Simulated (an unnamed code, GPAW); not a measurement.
ZnF2 sheet (P-4m2):

```
Zn F
1.0
     3.40589    0.00000    0.00000
     0.00000    3.40589    0.00000
     0.00000    0.00000   18.66750
Zn F
1 2
Direct
  0.00000 0.00000 0.50000
  0.50000 0.00000 0.54916
  0.00000 0.50000 0.45084
```

Task: How large are the leading components of χ(2) far below the gap, by density functional theory with PBE, without spin-orbit coupling?

Result: By program:

```csv
component,"GPAW, PBE, without local fields, mesh 14×14×1 (nm·pm/V)","unnamed code, PBE, with local fields (nm·pm/V)"
xxz,0.7,0.1
yyz,-,0.1
zxx,0.1,-
```

Sizes are given without sign; a dash marks a component that a run didn't give. The space group P-4m2 has no centre of inversion. Far below the gap xxz and zxx should agree (Kleinman symmetry); where they don't, the sum isn't converged. The columns differ in physics, since local fields as a rule lower χ(2), and sums over mesh points converge slowly, so differences of tens of per cent are common.

Cells made by substitution are models, which may or may not match a known phase.

Measured cost of this study's runs, whether or not they are used above (PBE, ZnF2, 3 atoms), on shared hosts:

| program | run | k-mesh | cutoff | hardware | wall time |
| --- | --- | --- | --- | --- | --- |
| unnamed code | cell relaxation | 8×8×1 | 420 eV | 1 thread of Arm Neoverse V1 | 83 s |
| unnamed code | cell relaxation | 8×8×1 | 420 eV | 4 threads of AMD EPYC 7B13 (Zen 3) | 19 s |
| unnamed code | SCF and bands | 7×7×1 | 420 eV | 4 threads of AMD EPYC 7B13 (Zen 3) | 2.5 s |
| unnamed code | dielectric response | 7×7×1 | 420 eV | 4 threads of AMD EPYC 7B13 (Zen 3) | 98 s |

Each time is that of one step. Some steps read the files of earlier runs, which need not all be listed here.

[Logs are printed without paths, hosts, clocks, repeated set-up lines and the standing remarks that a program may print on its own settings, such as how far it seeks lower states.]
